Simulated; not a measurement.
**GaN (P6_3mc):I_N, thermodynamic levels from a 72-atom cell**

Charge states of I_N in GaN (P6_3mc), set against the band edges. Model: a cell of 72 host atoms with 1 N taken out and 1 I put in.

Calculated with an electronic-structure code; place-levels on r2SCAN runs: charge-transition levels and formation energies with image-charge correction and potential alignment at the atomic sites; PAW set soft_1.

**What experiment says.**

“Vacancy defect in bulk and at (10overline10) surface of GaN: A combined first-principles theoretical and experimental analysis” (2017, arxiv:1710.05670) quotes from earlier work for GaN, wurtzite (bulk w-GaN, literature, 300 K): band gap (direct gap at Gamma) 3.4 eV [Rounded room-temperature literature value quoted in passing in the theory part].

## (1) The starting structure

The cell holds 72 atoms: 36 Ga, 35 N and 1 I. Cell: a = 9.550 Å, b = 9.550 Å, c = 10.368 Å, α = 90.0°, β = 90.0°, γ = 120.0°. It derives from GaN (space group P6_3mc). Nearest the centre at fractional (0.556, 0.444, 0.438): I35 at 0.00 Å, Ga26 at 1.95 Å, Ga58 at 1.95 Å, Ga34 at 1.95 Å, Ga33 at 1.95 Å, N28 at 3.18 Å, N32 at 3.18 Å, N60 at 3.18 Å.

Coordinates:

```xyz
72
Lattice="9.5498 0.0000 0.0000 -4.7749 8.2704 0.0000 0.0000 0.0000 10.3677" Properties=species:S:1:pos:R:3 pbc="T T T"
Ga    1.5916    0.9189    2.5873
Ga    0.0000    1.8379    5.1792
N     1.5916    0.9189    4.5405
N     0.0000    1.8379    1.9486
Ga    1.5916    0.9189    7.7711
Ga    0.0000    1.8379   10.3630
N     1.5916    0.9189    9.7243
N     0.0000    1.8379    7.1324
Ga    0.0000    3.6757    2.5873
Ga   -1.5916    4.5947    5.1792
N     0.0000    3.6757    4.5405
N    -1.5916    4.5947    1.9486
Ga    0.0000    3.6757    7.7711
Ga   -1.5916    4.5947   10.3630
N     0.0000    3.6757    9.7243
N    -1.5916    4.5947    7.1324
Ga   -1.5916    6.4325    2.5873
Ga   -3.1833    7.3515    5.1792
N    -1.5916    6.4325    4.5405
N    -3.1833    7.3515    1.9486
Ga   -1.5916    6.4325    7.7711
Ga   -3.1833    7.3515   10.3630
N    -1.5916    6.4325    9.7243
N    -3.1833    7.3515    7.1324
Ga    4.7749    0.9189    2.5873
Ga    3.1833    1.8379    5.1792
N     4.7749    0.9189    4.5405
N     3.1833    1.8379    1.9486
Ga    4.7749    0.9189    7.7711
Ga    3.1833    1.8379   10.3630
N     4.7749    0.9189    9.7243
N     3.1833    1.8379    7.1324
Ga    3.1833    3.6757    2.5873
Ga    1.5916    4.5947    5.1792
I     3.1833    3.6757    4.5405
N     1.5916    4.5947    1.9486
Ga    3.1833    3.6757    7.7711
Ga    1.5916    4.5947   10.3630
N     3.1833    3.6757    9.7243
N     1.5916    4.5947    7.1324
Ga    1.5916    6.4325    2.5873
Ga    0.0000    7.3515    5.1792
N     1.5916    6.4325    4.5405
N     0.0000    7.3515    1.9486
Ga    1.5916    6.4325    7.7711
Ga    0.0000    7.3515   10.3630
N     1.5916    6.4325    9.7243
N     0.0000    7.3515    7.1324
Ga    7.9582    0.9189    2.5873
Ga    6.3665    1.8379    5.1792
N     7.9582    0.9189    4.5405
N     6.3665    1.8379    1.9486
Ga    7.9582    0.9189    7.7711
Ga    6.3665    1.8379   10.3630
N     7.9582    0.9189    9.7243
N     6.3665    1.8379    7.1324
Ga    6.3665    3.6757    2.5873
Ga    4.7749    4.5947    5.1792
N     6.3665    3.6757    4.5405
N     4.7749    4.5947    1.9486
Ga    6.3665    3.6757    7.7711
Ga    4.7749    4.5947   10.3630
N     6.3665    3.6757    9.7243
N     4.7749    4.5947    7.1324
Ga    4.7749    6.4325    2.5873
Ga    3.1833    7.3515    5.1792
N     4.7749    6.4325    4.5405
N     3.1833    7.3515    1.9486
Ga    4.7749    6.4325    7.7711
Ga    3.1833    7.3515   10.3630
N     4.7749    6.4325    9.7243
N     3.1833    7.3515    7.1324
```

The host's dielectric constants go in as inputs: (5.83, 5.83, 6.02) for the electrons alone, (10.10, 10.10, 11.19) with the ions, computed on the host (DFPT, PBEsol, on the r2SCAN cell), and a cell off the functional's own equilibrium shifts the ionic part.

The cell's shortest repeat is 9.5 Å.

## (2) Charge states

A transition level is the Fermi level at which two charge states cost the same, so each charge needs its own total energy, at its own relaxed structure.

Each atom starts 0.05 Å or so off its site in a random direction: a symmetric start keeps its symmetry, and would miss off-centre moves and Jahn–Teller distortions. Forces are taken at one point at (¼, ¼, ¼). The cell holds 1 electron more than the neutral one, with a uniform background that keeps it neutral on the whole. The electron count is odd, so at least one spin is unpaired; this run locks the moment at 1 μB.

The sampling was tested on the host first: at the k-points planned (1x1x1 shifted 0.25 0.25 0.25) its energy lies -0.023 eV an atom from the dense-mesh value, a large miss, so this sampling is coarse for the host.

One of the inputs; charge, spin and start change from state to state.

qm1_M1.relax/input.yaml reads:

```yaml
crystal:
  lattice:
    - [9.54981763, 0.0, 0.0]
    - [-4.77490882, 8.27038467, 0.0]
    - [0.0, 0.0, 10.36766323]
  atoms:
    - { symbol: Ga, position: [0.22222222, 0.11111111, 0.24955312] }
    - { symbol: Ga, position: [0.11111111, 0.22222222, 0.49955312] }
    - { symbol: "N", position: [0.22222222, 0.11111111, 0.43794688] }
    - { symbol: "N", position: [0.11111111, 0.22222222, 0.18794688] }
    - { symbol: Ga, position: [0.22222222, 0.11111111, 0.74955312] }
    - { symbol: Ga, position: [0.11111111, 0.22222222, 0.99955312] }
    - { symbol: "N", position: [0.22222222, 0.11111111, 0.93794688] }
    - { symbol: "N", position: [0.11111111, 0.22222222, 0.68794688] }
    - { symbol: Ga, position: [0.22222222, 0.44444444, 0.24955312] }
    - { symbol: Ga, position: [0.11111111, 0.55555556, 0.49955312] }
    - { symbol: "N", position: [0.22222222, 0.44444444, 0.43794688] }
    - { symbol: "N", position: [0.11111111, 0.55555556, 0.18794688] }
    - { symbol: Ga, position: [0.22222222, 0.44444444, 0.74955312] }
    - { symbol: Ga, position: [0.11111111, 0.55555556, 0.99955312] }
    - { symbol: "N", position: [0.22222222, 0.44444444, 0.93794688] }
    - { symbol: "N", position: [0.11111111, 0.55555556, 0.68794688] }
    - { symbol: Ga, position: [0.22222222, 0.77777778, 0.24955312] }
    - { symbol: Ga, position: [0.11111111, 0.88888889, 0.49955312] }
    - { symbol: "N", position: [0.22222222, 0.77777778, 0.43794688] }
    - { symbol: "N", position: [0.11111111, 0.88888889, 0.18794688] }
    - { symbol: Ga, position: [0.22222222, 0.77777778, 0.74955312] }
    - { symbol: Ga, position: [0.11111111, 0.88888889, 0.99955312] }
    - { symbol: "N", position: [0.22222222, 0.77777778, 0.93794688] }
    - { symbol: "N", position: [0.11111111, 0.88888889, 0.68794688] }
    - { symbol: Ga, position: [0.55555556, 0.11111111, 0.24955312] }
    - { symbol: Ga, position: [0.44444444, 0.22222222, 0.49955312] }
    - { symbol: "N", position: [0.55555556, 0.11111111, 0.43794688] }
    - { symbol: "N", position: [0.44444444, 0.22222222, 0.18794688] }
    - { symbol: Ga, position: [0.55555556, 0.11111111, 0.74955312] }
    - { symbol: Ga, position: [0.44444444, 0.22222222, 0.99955312] }
    - { symbol: "N", position: [0.55555556, 0.11111111, 0.93794688] }
    - { symbol: "N", position: [0.44444444, 0.22222222, 0.68794688] }
    - { symbol: Ga, position: [0.55555556, 0.44444444, 0.24955312] }
    - { symbol: Ga, position: [0.44444444, 0.55555556, 0.49955312] }
    - { symbol: I, position: [0.55555556, 0.44444444, 0.43794688] }
    - { symbol: "N", position: [0.44444444, 0.55555556, 0.18794688] }
    - { symbol: Ga, position: [0.55555556, 0.44444444, 0.74955312] }
    - { symbol: Ga, position: [0.44444444, 0.55555556, 0.99955312] }
    - { symbol: "N", position: [0.55555556, 0.44444444, 0.93794688] }
    - { symbol: "N", position: [0.44444444, 0.55555556, 0.68794688] }
    - { symbol: Ga, position: [0.55555556, 0.77777778, 0.24955312] }
    - { symbol: Ga, position: [0.44444444, 0.88888889, 0.49955312] }
    - { symbol: "N", position: [0.55555556, 0.77777778, 0.43794688] }
    - { symbol: "N", position: [0.44444444, 0.88888889, 0.18794688] }
    - { symbol: Ga, position: [0.55555556, 0.77777778, 0.74955312] }
    - { symbol: Ga, position: [0.44444444, 0.88888889, 0.99955312] }
    - { symbol: "N", position: [0.55555556, 0.77777778, 0.93794688] }
    - { symbol: "N", position: [0.44444444, 0.88888889, 0.68794688] }
    - { symbol: Ga, position: [0.88888889, 0.11111111, 0.24955312] }
    - { symbol: Ga, position: [0.77777778, 0.22222222, 0.49955312] }
    - { symbol: "N", position: [0.88888889, 0.11111111, 0.43794688] }
    - { symbol: "N", position: [0.77777778, 0.22222222, 0.18794688] }
    - { symbol: Ga, position: [0.88888889, 0.11111111, 0.74955312] }
    - { symbol: Ga, position: [0.77777778, 0.22222222, 0.99955312] }
    - { symbol: "N", position: [0.88888889, 0.11111111, 0.93794688] }
    - { symbol: "N", position: [0.77777778, 0.22222222, 0.68794688] }
    - { symbol: Ga, position: [0.88888889, 0.44444444, 0.24955312] }
    - { symbol: Ga, position: [0.77777778, 0.55555556, 0.49955312] }
    - { symbol: "N", position: [0.88888889, 0.44444444, 0.43794688] }
    - { symbol: "N", position: [0.77777778, 0.55555556, 0.18794688] }
    - { symbol: Ga, position: [0.88888889, 0.44444444, 0.74955312] }
    - { symbol: Ga, position: [0.77777778, 0.55555556, 0.99955312] }
    - { symbol: "N", position: [0.88888889, 0.44444444, 0.93794688] }
    - { symbol: "N", position: [0.77777778, 0.55555556, 0.68794688] }
    - { symbol: Ga, position: [0.88888889, 0.77777778, 0.24955312] }
    - { symbol: Ga, position: [0.77777778, 0.88888889, 0.49955312] }
    - { symbol: "N", position: [0.88888889, 0.77777778, 0.43794688] }
    - { symbol: "N", position: [0.77777778, 0.88888889, 0.18794688] }
    - { symbol: Ga, position: [0.88888889, 0.77777778, 0.74955312] }
    - { symbol: Ga, position: [0.77777778, 0.88888889, 0.99955312] }
    - { symbol: "N", position: [0.88888889, 0.77777778, 0.93794688] }
    - { symbol: "N", position: [0.77777778, 0.88888889, 0.68794688] }
  host:
    repeats: [3, 3, 2]
    atoms:
      - { symbol: Ga, position: [0.66666667, 0.33333333, 0.49910624] }
      - { symbol: Ga, position: [0.33333333, 0.66666667, 0.99910624] }
      - { symbol: "N", position: [0.66666667, 0.33333333, 0.87589376] }
      - { symbol: "N", position: [0.33333333, 0.66666667, 0.37589376] }
total_charge: -1
basis:
  ecutwfc: 500
  xc_grid: 2
hamiltonian:
  xc: r2scan
  pseudopotentials: { kind: paw, paw: { folder: soft_1 } }
kpoints:
  mp_grid: { grid: [1, 1, 1], shift: [0.25, 0.25, 0.25] }
magnetization:
  spin_polarized: true
  initial_magnetization: 1
  spin_locking: { lock_magnetization: hard }
scf:
  occupations: { method: fixed }
  max_iter: 60
output:
  forces: true
  charged_corrections:
    epsilon: [5.83, 5.83, 6.02]
    static_epsilon: [10.1, 10.1, 11.19]
    defect_position: [0.555556, 0.444444, 0.437947]
relax:
  f_tol: 0.02
  max_steps: 80
  random_displacement: { amplitude: 0.05, seed: 5100 }
checkpoint:
  write: "../qm1_M1.relax.run"
  compress: false
  write_wavefunctions: true
  write_every: 100000
```

Run with:

```
> dft run input.yaml --threads 4 --pin off --max-ram 15073MiB --backend cpu --events-out ev --progress --plain --runs-dir out
```

The relaxed structure is kept and the sampling changed to a 2×2×2 shifted mesh.

The run of this state that the levels use, under r2SCAN:

qm1_M1.point/input.yaml reads:

```yaml
crystal:
  checkpoint: "../qm1_M1.relax.run"
  host: checkpoint
total_charge: -1
basis:
  ecutwfc: 500
  xc_grid: 2
hamiltonian:
  xc: r2scan
  pseudopotentials: { kind: paw, paw: { folder: soft_1 } }
kpoints:
  mp_grid: { grid: [2, 2, 2], shift: [0.5, 0.5, 0.5] }
magnetization:
  spin_polarized: true
  initial_magnetization: 1
  spin_locking: { lock_magnetization: hard }
scf:
  occupations: { method: fermi_dirac, width: 0.01 }
  max_iter: 60
output:
  forces: true
  eigenvalues: true
  charged_corrections:
    epsilon: [5.83, 5.83, 6.02]
    static_epsilon: [10.1, 10.1, 11.19]
    defect_position: [0.555556, 0.444444, 0.437947]
  eigenstates: { localisation: true }
  populations: true
  efg: {}
checkpoint:
  read: "../qm1_M1.relax.run"
  write: "../qm1_M1.point.run"
  compress: false
  write_wavefunctions: false
  write_every: 100000
```

Relaxations under r2SCAN at one point at (¼, ¼, ¼); times on 4 threads of Arm Neoverse V1, shared host:

```tsv
charge	moment (μB)	occupations	outcome	steps	largest displacement against the far atoms (Å)	time
−1	1	fixed	converged	19	0.87	27 min
0	0	fixed	converged	12	0.87	7.2 min
+1	1	fixed	converged	13	0.75	17 min
+2	0	fixed	converged	8	0.73	4.9 min
```

Single points under r2SCAN at a 2×2×2 shifted mesh; times on 4 threads of Arm Neoverse V1, shared host:

```tsv
charge	moment (μB)	occupations	outcome	time
−1	1	fermi-dirac	converged	8.5 min
0	0	fermi-dirac	converged	3.9 min
+1	1	fermi-dirac	converged	8.8 min
+2	0	fermi-dirac	converged	3.6 min
```

Distances (Å) from I35 to the nearest atoms after relaxation with r2SCAN:

```tsv
charge	moment (μB)	1.	2.	3.	4.	5.	6.
−1	1	Ga 2.50	Ga 2.53	Ga 2.63	Ga 2.69	N 3.10	N 3.13
0	0	Ga 2.49	Ga 2.49	Ga 2.54	Ga 2.67	N 3.08	N 3.08
+1	1	Ga 2.48	Ga 2.48	Ga 2.55	Ga 2.59	N 3.13	N 3.13
+2	0	Ga 2.48	Ga 2.48	Ga 2.48	Ga 2.55	N 3.19	N 3.19
```

(Continued in part 2 of 2.)

[Logs are printed without paths, hosts, clocks, repeated set-up lines and the standing remarks that a program may print on its own settings, such as how far it seeks lower states.]

[Hosts, paths, dates, database ids (printed as entryN), source tags and the programs' standing remarks are cut or masked in the printed files.]

[Where a table of states has a column of steps, it counts the stored structures, which are thinned; the runs took as many ionic steps or more.]

[A defect's name tells the site on which it was built; relaxed atoms can leave that site.]

[For some hosts the program warned that the k-mesh of the response run may be too coarse for force constants and the static dielectric constant; such warnings are not shown here.]
